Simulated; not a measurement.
## HfB2 (P6/mmm): stress along the axis against strain, fitted and tested on a withheld row

System: HfB2 (P6/mmm), 2 B and 1 Hf in the cell. From the study “HfB2 (P6/mmm): modes against uniaxial strain along c”.

Method: DFT PBEsol, scalar-relativistic, plane waves, PAW; PAW set soft_1. Settings shared by all rows: cutoff 420 eV, 15×15×12 k-mesh. Spin-orbit coupling is left out, which can matter for the heavy elements here. The PAW files were made for PBE; the program adapts parts of them to the functional of the run, but their partial waves stay those of PBE, an approximation that was not tested in this session. Only the zone centre was solved, so an instability at another wavevector cannot show here.

Stress is positive in compression; energies are extrapolated to zero smearing, and E0 is that at rest; the edges not held and the atoms are relaxed in each cell; all runs use 15×15×12 k points and Methfessel-Paxton smearing of 0.2 eV.

Results; the value marked ? is withheld:

```
strain (%)  stress along the axis (GPa)
        -4                            ?
        -3                        13.05
        -2                         8.59
        -1                         4.25
         0                         0.00
         1                        -4.13
         2                        -8.10
         3                       -11.96
         4                       -15.69
```

What stress along the axis should the row at strain = -4 % hold? Fit a suitable law to the other rows.

**Law.** Hooke's law makes the stress proportional to the strain at first, and higher-order elasticity bends the line, so a cubic is fitted; stress is positive in compression. In symbols, σ = c0 + c1 x + c2 x² + c3 x³, x in %, with stress along the axis in GPa.

**Fit.** Least squares on 8 rows gives c0 = 0.0020996, c1 = -4.1789, c2 = 0.060054 and c3 = 0.0010354.

```
strain (%)  computed      fit  computed − fit
        -3     13.05   13.051          -0.001
        -2      8.59    8.592          -0.002
        -1      4.25    4.240           0.010
         0      0.00    0.002          -0.002
         1     -4.13   -4.116          -0.014
         2     -8.10   -8.107           0.007
         3    -11.96  -11.966           0.006
         4    -15.69  -15.686          -0.004
```

The slope at zero strain gives a Young’s modulus of −100 c1 = 418 GPa along c.

**Prediction.** At strain = -4 % the law predicts 17.612 GPa. The computed value is 17.68 GPa, 0.068 above the prediction (0.4 % of it). The row lies beyond the fitted rows, so this is an extrapolation. The miss is 9.4 times the rms residual of the fit, 0.007.

Measured cost of this study's runs, whether or not they are used above (PBEsol, HfB2, 3 atoms, k-mesh 15×15×12, cutoff 420 eV), all on 4 threads of Arm Neoverse V1, shared host:

| run | runs | wall time |
| --- | --- | --- |
| cell relaxation | 10 | 7.9 to 20 s each |
| DFPT phonons | 9 | 36 to 40 s each |

[Logs are printed without paths, hosts, clocks, repeated set-up lines and the standing remarks that a program may print on its own settings, such as how far it seeks lower states.]

[Hosts, paths, dates, database ids (printed as entryN), source tags and the programs' standing remarks are cut or masked in the printed files.]
